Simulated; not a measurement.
# Bilayer ZrHCl: surface electronic structure, part 3 of 3

Aim: the bands that angle-resolved photoemission would see on bilayer ZrHCl, and the vacuum level.

DFT, r2SCAN, plane-wave PAW, default files, scalar-relativistic (the session's first sound run).

So far, work function, upper face (eV): step 3 (relaxation) 3.94; step 4 (bands by layer) 3.94.

## (5) With spin–orbit coupling (continued)

The electronic bands at the labelled points (eV, zero at the Fermi level; # counts the bands kept):

```csv
point,#5,#6,#7,#8,#9,#10,#11,#12
K,0.08,0.08,0.10,0.10,0.64,0.64,0.75,0.75
halfway,-0.88,-0.88,-0.86,-0.86,0.09,0.09,0.15,0.15
Γ,0.29,0.29,0.30,0.30,0.35,0.35,0.36,0.36
halfway,-1.09,-1.09,-1.05,-1.05,0.57,0.57,0.67,0.67
M,-1.13,-1.13,-1.08,-1.08,1.33,1.33,1.36,1.36
halfway,-0.60,-0.60,-0.57,-0.57,0.72,0.72,0.81,0.81
K,0.08,0.08,0.10,0.10,0.64,0.64,0.75,0.75
```

Side by side:

```csv
quantity,this run,base run,difference
"work function, upper face (eV)",3.9437,3.9444,-7.0e-4
"work function, lower face (eV)",3.9437,3.9444,-7.0e-4
```

Of the bands kept, 8 cross the Fermi level on this path (spinor bands, one electron each).

## (6) A slab without images along the normal

This step: DFT, r2SCAN, plane-wave PAW, default files, scalar-relativistic.

Cutting the Coulomb interaction along the normal removes the images by another route.

input.yaml

```yaml
crystal:
  lattice:
    - [3.3252444008, 3.0e-10, 0.0]
    - [-1.6626222007, 2.8797461248, 0.0]
    - [0.0, 0.0, 31.5110890934]
  atoms:
    - { symbol: Cl, position: [0.6666666667, 0.3333333333, 0.7546614336] }
    - { symbol: Zr, position: [0.3333333333, 0.6666666667, 0.698581805] }
    - { symbol: H, position: [0.6666666667, 0.3333333333, 0.6693345811] }
    - { symbol: H, position: [0.3333333333, 0.6666666667, 0.6337021185] }
    - { symbol: Zr, position: [0.6666666667, 0.3333333333, 0.6044117061] }
    - { symbol: Cl, position: [0.3333333333, 0.6666666667, 0.5484566576] }
    - { symbol: Cl, position: [0.6666666667, 0.3333333333, 0.4515433424] }
    - { symbol: Zr, position: [0.3333333333, 0.6666666667, 0.3955882939] }
    - { symbol: H, position: [0.6666666667, 0.3333333333, 0.3662978815] }
    - { symbol: H, position: [0.3333333333, 0.6666666667, 0.3306654189] }
    - { symbol: Zr, position: [0.6666666667, 0.3333333333, 0.301418195] }
    - { symbol: Cl, position: [0.3333333333, 0.6666666667, 0.2453385664] }
  periodic: [true, true, false]
kpoints:
  mp_grid: { grid: [12, 12, 1] }
scf:
  occupations: { method: fermi_dirac, width: 0.05 }
  n_extra_bands: 11
hamiltonian:
  xc: r2scan
  pseudopotentials: { kind: paw }
output:
  forces: true
  write_potential: true
  volumetric_format: []
  dos:
    projected: true
    de: 0.05
    e_range: [-30, 12]
    method: { smearing: { sigma: 0.15, scheme: gaussian } }
```

Command:

```sh
$ dft run input.yaml --threads 4 --pin off --max-ram 12288MiB --backend cpu --events-out ev --progress --plain --runs-dir out
```

Elapsed: 18 s, on 4 threads of Intel Xeon Platinum 8488C (Sapphire Rapids), shared host; peak memory 2.4 GiB.

Numbers from this step:

```yaml
free_energy: -21192.6133 eV
energy_at_zero_smearing: -21192.6011 eV
smearing_term_ts: 0.02447 eV
fermi_energy: -3.944 eV
```

Maxima picked by a test of local sharpness, so broad peaks and shoulders can be missing; peaks within 0.45 eV of a curve's cut are left out. Valence peaks, by row:

```csv
photon energy (eV),binding energy (eV),height (% of the maximum within 13 eV),main shell,its share (%)
21.2,5.5,100,Cl 3p,64.41
21.2,1.75,54.15,Zr 4d,94.18
21.2,1,66.21,Zr 4d,95.67
60,28.8,99.41,Zr 4p,98.49
60,18.1,48.79,Cl 3s,95.66
60,5.5,100,Cl 3p,85.6
60,1.75,17.84,Zr 4d,73.29
60,1,20.29,Zr 4d,79.97
400,28.8,155.5,Zr 4p,99.06
400,18.15,51.77,Cl 3s,92.04
400,5.5,100,Cl 3p,77.78
400,1.75,41.18,Zr 4d,89.39
400,1,49.32,Zr 4d,92.72
1487,28.8,524.7,Zr 4p,99.58
1487,18.15,120.6,Cl 3s,93.78
1487,5.5,100,Cl 3p,72.17
1487,1.75,49.03,Zr 4d,87.16
1487,1,57.97,Zr 4d,91.58
5950,28.8,1611,Zr 4p,99.68
5950,18.15,381.3,Cl 3s,95.19
5950,5.55,100,Cl 3p,67.29
5950,1.75,50.38,Zr 4d,65.23
5950,1.05,53.57,Zr 4d,75.91
```

The planar mean, electrostatic potential oscillates, so the rows of the table below give means over windows of 2.46 Å about each position, cut where the curve ends. Its maxima inside the range that stand out by 2 % of the span (Å: eV): 8.5: -4.88, 11.0: 0.102, 13.5: -4.89, 15.8: 3.47, 18.1: -5.01, 20.6: 0.0798, 23.0: -4.87. Its minima: 7.8: -9.35, 9.4: -17.5, 12.4: -17.5, 14.2: -9.32, 17.3: -9.38, 19.0: -17.6, 22.0: -17.6, 23.7: -9.31.

From the Fermi level. Planar mean, electrostatic potential against z; means over each step:

z (Å), planar mean, electrostatic potential (eV) and a bar from the least value:
```
     1.23        3.9 ##############################
     3.69        3.9 ##############################
     6.15        2.4 ###########################
     8.61      -10.4 #
    11.07       -6.5 #########
    13.53       -9.6 ##
    15.99        0.0 ######################
    18.45      -10.9 
    20.91       -7.1 ########
    23.37       -7.7 ######
    25.83        3.6 #############################
    28.29        3.9 ##############################
    30.75        3.9 ##############################
    33.21        3.9 ##############################
    35.67        3.9 ##############################
    38.13        3.9 ##############################
    40.59        3.9 ##############################
    43.05        3.9 ##############################
    45.51        3.9 ##############################
    47.97        3.9 ##############################
    50.43        3.9 ##############################
    52.89        3.9 ##############################
    55.35        3.9 ##############################
```

Spectra as before, but with a recipe of its own (widths, and in some runs the light), which changes peak heights and what is resolved: Gaussian 0.6 eV, Lorentzian 0.1 eV plus 0.05 times the binding energy, unpolarised light, analyser at 54.7°, emission 0° from the normal, Fermi edge at 300 K; some photon energies differ too.

The work function move by 0.00 eV at most against the base run, and the converged energy is the same to the last digits.

## (7) Outcome

- work function: 3.94 eV

What this shows: The Fermi level of bilayer ZrHCl lies 3.94 eV below the vacuum. At 21.2 eV the valence spectrum has its highest listed peaks within 10.8 eV at 1.0 eV (Zr 4d), 1.9 eV (Zr 4d), 5.5 eV (Cl 3p) and 6.6 eV (Cl 3p). At 1486.7 eV the valence spectrum has its highest listed peaks within 13 eV at 1.0 eV (Zr 4d), 1.9 eV (Zr 4d) and 5.5 eV (Cl 3p), and the deeper Zr 4p line at 28.8 eV is higher still (without the spin–orbit splitting that a measurement shows). The shell named is the one with most of the intensity, cross sections included, not always the one with most states there. With spin-orbit coupling on, the work function stays within 0.02 eV. With Coulomb interaction cut along the normal, the work function stays within 0.02 eV. The structure comes from a computed Materials Project entry, not from a measurement.

[Logs are printed without paths, hosts, clocks, repeated set-up lines and the standing remarks that a program may print on its own settings, such as how far it seeks lower states.]

[Hosts, paths, dates, database ids (printed as entryN), source tags and the programs' standing remarks are cut or masked in the printed files.]

[Maps of the electrostatic potential energy from the program leave out the sawtooth potential of an applied field or a dipole correction, so their vacuum need not be flat; work functions include it.]
